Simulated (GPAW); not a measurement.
## Core-hole calculation of the Zn K edge in Al2ZnSe4 (I-4)

Aim: the dependence of the Zn K near-edge features of Al2ZnSe4 (I-4) on volume.

Calculated with GPAW 26.7.0; X-ray absorption from dipole matrix elements to empty bands, plane-wave PAW LDA.

### 1. Starting point

Symmetry: I-4, No. 82, tetragonal system. Conventional cell: a = 5.503 Å, b = 5.503 Å, c = 10.900 Å, α = 90.00°, β = 90.00°, γ = 90.00°. Se has 2 Al at 2.38 Å and 1 Zn at 2.44 Å nearest. Zn has 4 Se at 2.44 Å nearest. Nearest to Al lie 4 Se at 2.38 Å. Nearest to Al lie 4 Se at 2.38 Å. Farther neighbours and most contacts between anions are not listed.

Coordinates:

```cif
data_structure
_symmetry_space_group_name_H-M 'I-4'
_symmetry_Int_Tables_number 82
_cell_length_a 5.5030
_cell_length_b 5.5030
_cell_length_c 10.9000
_cell_angle_alpha 90.000
_cell_angle_beta 90.000
_cell_angle_gamma 90.000
_cell_volume 330.08
loop_
_atom_site_label
_atom_site_type_symbol
_atom_site_symmetry_multiplicity
_atom_site_Wyckoff_symbol
_atom_site_fract_x
_atom_site_fract_y
_atom_site_fract_z
_atom_site_occupancy
Se1 Se 8 g 0.25000 0.76000 0.37000 1
Zn1 Zn 2 a 0.00000 0.00000 0.00000 1
Al1 Al 2 b 0.50000 0.50000 0.00000 1
Al2 Al 2 c 0.00000 0.50000 0.25000 1
```

### 2. Ground state of the crystal

A plain self-consistent run shows whether there is a gap, which decides the set-up of the core-hole run.

Contents of scf.py:

```python
import numpy as np
from ase import Atoms
from ase.parallel import parprint, paropen
from gpaw import GPAW, PW, FermiDirac, Mixer, MixerDif, setup_paths
from gpaw.test import gen
setup_paths.insert(0, '.')
gen('Zn', name='nch1s', xcname='LDA', corehole=(1, 0, 0), write_xml=True)
from gpaw.mpi import world
world.barrier()

atoms = Atoms('Se4ZnAl2',
    cell=[[-2.7515, 2.7515, 5.45],
     [2.7515, -2.7515, 5.45],
     [2.7515, 2.7515, -5.45]],
    scaled_positions=[[0.13, 0.62, 0.01],
     [0.88, 0.87, 0.49],
     [0.61, 0.12, 0.99],
     [0.38, 0.39, 0.51],
     [0, 0, 0],
     [0.5, 0.5, 0],
     [0.75, 0.25, 0.5]],
    pbc=True)
atoms.calc = calc = GPAW(legacy_gpaw=True, mode=PW(430), xc='LDA', setups={4: 'nch1s'},
    kpts={'size': (5, 5, 5), 'gamma': True}, occupations=FermiDirac(0.05),
    charge=0, mixer=Mixer(0.1, 5, 50), maxiter=150,
    convergence={'density': 0.0001}, txt='scf.txt')
energy = atoms.get_potential_energy() + calc.get_reference_energy()
ef = calc.get_fermi_level()
out = dict(energy=energy, fermi=ef, forces=atoms.get_forces().tolist())
parprint(f'all-electron energy {energy:.4f} eV, Fermi level {ef:.4f} eV')
ev = np.array([[calc.get_eigenvalues(k, s) for k in range(len(calc.get_ibz_k_points()))] for s in range(calc.get_number_of_spins())])
out['homo'], out['lumo'], out['counts'] = ev[ev < ef].max(), ev[ev > ef].min(), sorted(set((ev < ef).sum((0, 2)).tolist()))
out['filled'] = (ev[:, 0] < ef).sum(1).tolist()
import json
with paropen('out.json', 'w') as f:
    json.dump(out, f)
```

On the command line:

```sh
> OMP_NUM_THREADS=1 mpirun -n 2 gpaw python scf.py
```

Numbers of over 12 decimals in the logs are rounded to 6 here.

What it wrote:

```text
Input parameters:
  convergence: {density: 0.0001}
  kpts: {gamma: True,
         size: (5, 5, 5)}
  maxiter: 150
  mixer: {backend: pulay,
          beta: 0.1,
          method: separate,
          nmaxold: 5,
          weight: 50}
  mode: {ecut: 430.0,
         name: pw}
  occupations: {fixmagmom: False,
                name: fermi-dirac,
                width: 0.05}
  setups: {4: nch1s}

Initialize ...

[... PAW data sets ...]

Reference energy: -326013.438880  # eV

Spin-paired calculation

[... convergence settings ...]
Symmetries present (total): 4
  [... symmetry matrices ...]

125 k-points: 5 x 5 x 5 Monkhorst-Pack grid
21 k-points in the irreducible part of the Brillouin zone
       k-points in crystal coordinates                weights
   0:     0.00000000    0.00000000    0.00000000          1/125
   1:     0.20000000   -0.20000000    0.00000000          4/125
   2:     0.20000000   -0.20000000    0.20000000          4/125
   3:     0.20000000    0.00000000    0.00000000          8/125
   4:     0.20000000    0.20000000   -0.20000000          2/125
   5:     0.40000000   -0.40000000   -0.20000000          4/125
   6:     0.40000000   -0.40000000    0.00000000          4/125
   7:     0.40000000   -0.40000000    0.20000000          4/125
   8:     0.40000000   -0.40000000    0.40000000          4/125
   9:     0.40000000   -0.20000000   -0.20000000          8/125
          ...
  20:     0.40000000    0.40000000    0.40000000          8/125

Wave functions: Plane wave expansion
  Cutoff energy: 430.000 eV
  Number of coefficients (min, max): 3327, 3363
  Pulay-stress correction: 0.000000 eV/Ang^3 (de/decut=0.000000)
  Using FFTW library
  Wavefunction extrapolation:
    Improved wavefunction reuse through dual PAW basis

Occupation numbers: Fermi-Dirac:
  width: 0.0500  # eV

Eigensolver
   Davidson(niter=2)

Densities:
  Coarse grid: 35*35*35 grid
  Fine grid: 70*70*70 grid
  Total Charge: 0.000000

Density mixing:
  Method: separate
  Backend: pulay
  Linear mixing parameter: 0.1
  old densities: 5
  Width of damping distribution: 1.1
  Damping of long wavelength oscillations: 50

[... Hamiltonian set-up ...]
Number of atoms: 7
Number of atomic orbitals: 33
Number of bands in calculation: 30
Number of valence electrons: 42
Bands to converge: occupied

... initialized

Initializing position-dependent things.

Density initialized from atomic densities
Creating initial wave functions:
  30 bands from LCAO basis set

            Se

        Al

          Al
          Se
            Se

              Se
        Zn

Atomic positions and initial magnetic moments

Positions:
   0 Se     1.375750   -1.320720    4.033000    ( 0.0000,  0.0000,  0.0000)
   1 Se     1.320720    1.375750    6.867000    ( 0.0000,  0.0000,  0.0000)
   2 Se     1.375750    4.072220   -1.417000    ( 0.0000,  0.0000,  0.0000)
   3 Se     1.430780    1.375750    1.417000    ( 0.0000,  0.0000,  0.0000)
   4 Zn     0.000000    0.000000    0.000000    ( 0.0000,  0.0000,  0.0000)
   5 Al     0.000000    0.000000    5.450000    ( 0.0000,  0.0000,  0.0000)
   6 Al     0.000000    2.751500    2.725000    ( 0.0000,  0.0000,  0.0000)

Unit cell:
           periodic     x           y           z      points  spacing
  1. axis:    yes   -2.751500    2.751500    5.450000    35     0.1404
  2. axis:    yes    2.751500   -2.751500    5.450000    35     0.1404
  3. axis:    yes    2.751500    2.751500   -5.450000    35     0.1112

  Lengths:   6.696567   6.696567   6.696567
  Angles:  131.479470 131.479470  71.052401

Effective grid spacing dv^(1/3) = 0.1567

iter:   1   -33.103332
iter:   2   -32.987688   -1.21  -1.03
iter:   3   -32.553994   -1.39  -1.10
iter:   4   -32.565886   -1.83  -1.36
iter:   5   -32.531015   -1.92  -1.61
iter:   6   -32.500918   -2.79  -2.21
iter:   7   -32.499751   -3.34  -2.38
iter:   8   -32.499347c  -4.18  -2.88
iter:   9   -32.499096c  -4.73  -2.92
iter:  10   -32.499083c  -5.56  -3.28
iter:  11   -32.499079c  -6.14  -3.44
iter:  12   -32.499078c  -5.98  -3.53
iter:  13   -32.499076c  -7.05  -3.85
iter:  14   -32.499071c  -6.06  -3.96
iter:  15   -32.499071c  -7.66c -4.61c

Converged after 15 iterations.

Dipole moment: (-2.187335, 2.187335, -0.000000) |e|*Ang

Energy contributions relative to reference atoms: (reference = -326013.438880)

Kinetic:        +56.878803
Potential:      -51.162802
External:        +0.000000
XC:             -38.018779
Entropy (-ST):   -0.000000
Local:           -0.196293
SIC:             +0.000000
--------------------------
Free energy:    -32.499071
Extrapolated:   -32.499071

Showing only first 2 kpts
 Kpt  Band  Eigenvalues  Occupancy
  0    19      3.47743    2.00000
  0    20      3.47743    2.00000
  0    21      5.66988    0.00000
  0    22      6.16617    0.00000

  1    19      3.00037    2.00000
  1    20      3.46342    2.00000
  1    21      6.57420    0.00000
  1    22      7.15912    0.00000

Fermi level: 4.53704

Gap: 2.192 eV
Transition (v -> c):
  (s=0, k=0, n=20, [0.00, 0.00, 0.00]) -> (s=0, k=0, n=21, [0.00, 0.00, 0.00])
No difference between direct/indirect transitions

Forces in eV/Ang:
  0 Se    0.30787    0.04996   -0.10194
  1 Se   -0.04996    0.30787    0.10194
  2 Se   -0.30787   -0.04996   -0.10194
  3 Se    0.04996   -0.30787    0.10194
  4 Zn    0.00000    0.00000    0.00000
  5 Al    0.00000    0.00000    0.00000
  6 Al    0.00000    0.00000    0.00000
Scalar-relativistic atomic LDA calculation for Zn (Zinc, Z=30)
Core hole in 1s state (1s occupation: 2.0)
600 radial gridpoints.
|------------------------------------------------|
|------------------------------------------------|
[... the atom generator's iteration count ...]

Energy contributions:
-------------------------
Kinetic:    +1820.136505
XC:           -68.759408
Potential:  -3544.299429
-------------------------
Total:      -1792.922333

state      eigenvalue         ekin         rmax
-----------------------------------------------
1s^2.0 :  -349.206168   449.580746        0.033
2s^2.0 :   -42.473795    85.129008        0.190
2p^6.0 :   -36.877768    83.147768        0.152
3s^2.0 :    -4.724967    18.930386        0.589
3p^6.0 :    -3.060180    16.736648        0.592
3d^10.0:    -0.383140    11.061255        0.564
4s^2.0 :    -0.228494     1.468588        2.078
4p^0.0 :    -0.045217     0.573191        3.031
-----------------------------------------------
(units: Bohr and Hartree)

Generating PAW setup
Kinetic energy of the core from tauc = 1724.019189
Cutoffs:
rc(s)=2.430
rc(p)=2.400
rc(d)=2.230
rc(vbar)=2.260
rc(comp)=2.200
rc(nct)=2.430

Kinetic energy of the core states: 1706.586777
Charge: 0.0
Core electrons: 18.0
Valence electrons: 12.0
Pseudo-core charge: 0.107007
Shape function alpha=2.066
Pseudo-electron charge 3.914685
state    eigenvalue         norm
--------------------------------
4s(2) :    -0.228494     1.130383
*s    :     0.771506
4p(0) :    -0.045217     1.008310
*p    :     0.954783
3d(10):    -0.383140     0.154691
*d    :     0.616860
--------------------------------

Diagonalizing with gridspacing h=0.050

state   all-electron     PAW
-------------------------------
4s:      -0.228494    -0.228671
4p:      -0.045217    -0.045275
3d:      -0.383140    -0.383726
*f:                    0.072913
-------------------------------
all-electron energy -326045.9380 eV, Fermi level 4.5370 eV
```

The job ended after 44 s (2 MPI ranks of Arm Neoverse V1, shared host; peak memory 0.25 GiB).

The mesh shows a gap of 2.19 eV, so the hole is first treated in a charged cell, without the excited electron.

### 3. Reference energy of the cell

The photon energy needs a difference of total energies, so the cell and mesh of the coming hole run are first run without a hole.

This run holds the same structure in another cell (a 6.697 → 5.503 Å, b 6.697 → 5.503 Å, α 131.5 → 114.3°, β 131.5 → 114.3°, γ 71.1 → 90.0°).

Edit scf.py of step 2 so:

```diff
@@ -11,9 +11,9 @@
 atoms = Atoms('Se4ZnAl2',
-    cell=[[-2.7515, 2.7515, 5.45],
-     [2.7515, -2.7515, 5.45],
-     [2.7515, 2.7515, -5.45]],
-    scaled_positions=[[0.13, 0.62, 0.01],
-     [0.88, 0.87, 0.49],
-     [0.61, 0.12, 0.99],
-     [0.38, 0.39, 0.51],
+    cell=[[-5.503, 0, 0],
+     [0, 5.503, 0],
+     [2.7515, -2.7515, -5.45]],
+    scaled_positions=[[0.38, 0.39, 0.26],
+     [0.13, 0.62, 0.74],
+     [0.88, 0.87, 0.26],
+     [0.61, 0.12, 0.74],
      [0, 0, 0],
@@ -23,3 +23,3 @@
 atoms.calc = calc = GPAW(legacy_gpaw=True, mode=PW(430), xc='LDA', setups={4: 'nch1s'},
-    kpts={'size': (5, 5, 5), 'gamma': True}, occupations=FermiDirac(0.05),
+    kpts={'size': (4, 4, 4), 'gamma': True}, occupations=FermiDirac(0.02),
     charge=0, mixer=Mixer(0.1, 5, 50), maxiter=150,
```

What it wrote:

```text
Input parameters:
  convergence: {density: 0.0001}
  kpts: {gamma: True,
         size: (4, 4, 4)}
  maxiter: 150
  mixer: {backend: pulay,
          beta: 0.1,
          method: separate,
          nmaxold: 5,
          weight: 50}
  mode: {ecut: 430.0,
         name: pw}
  occupations: {fixmagmom: False,
                name: fermi-dirac,
                width: 0.02}
  setups: {4: nch1s}

Initialize ...

[...]
<dir> UserWarning: Initial realspace grid (27,27,35) inconsistent with symmetries.
  warnings.warn(
<dir> UserWarning: Initial realspace grid (27,27,35) inconsistent with symmetries.
  warnings.warn(
<dir> UserWarning: Using symmetrized grid: (35,35,35).

  warnings.warn('Using symmetrized grid: ({},{},{}).\n'.format(*N_c))
<dir> UserWarning: Using symmetrized grid: (35,35,35).

  warnings.warn('Using symmetrized grid: ({},{},{}).\n'.format(*N_c))
all-electron energy -326045.9365 eV, Fermi level 4.2875 eV
[key lines of the parts left out:]
Converged after 15 iterations.
Dipole moment: (-2.187252, -2.187252, -0.000000) |e|*Ang
Free energy:    -32.497608
Fermi level: 4.28752
```

Elapsed: 31 s, on 2 MPI ranks; peak memory 0.24 GiB; 62 s of CPU time.

Reference energy: -326045.937 eV with the cores included.

[end of part 1 of 3]

[Banner, clock and machine lines of the logs are left out without a mark of their own.]

[Logs are printed without paths, hosts, clocks, repeated set-up lines and the standing remarks that a program may print on its own settings, such as how far it seeks lower states.]

[Hosts, paths, dates, database ids (printed as entryN), source tags and the programs' standing remarks are cut or masked in the printed files.]

[Lists of maxima count a maximum above −3 eV only where it reaches 4 % of the highest in the window and stands out from its surroundings by 2 % of it (1.5 % where it reaches 55 %); shoulders and weaker maxima are passed over, and of the rest the first, up to two pre-edge ones and the few strongest are named.]
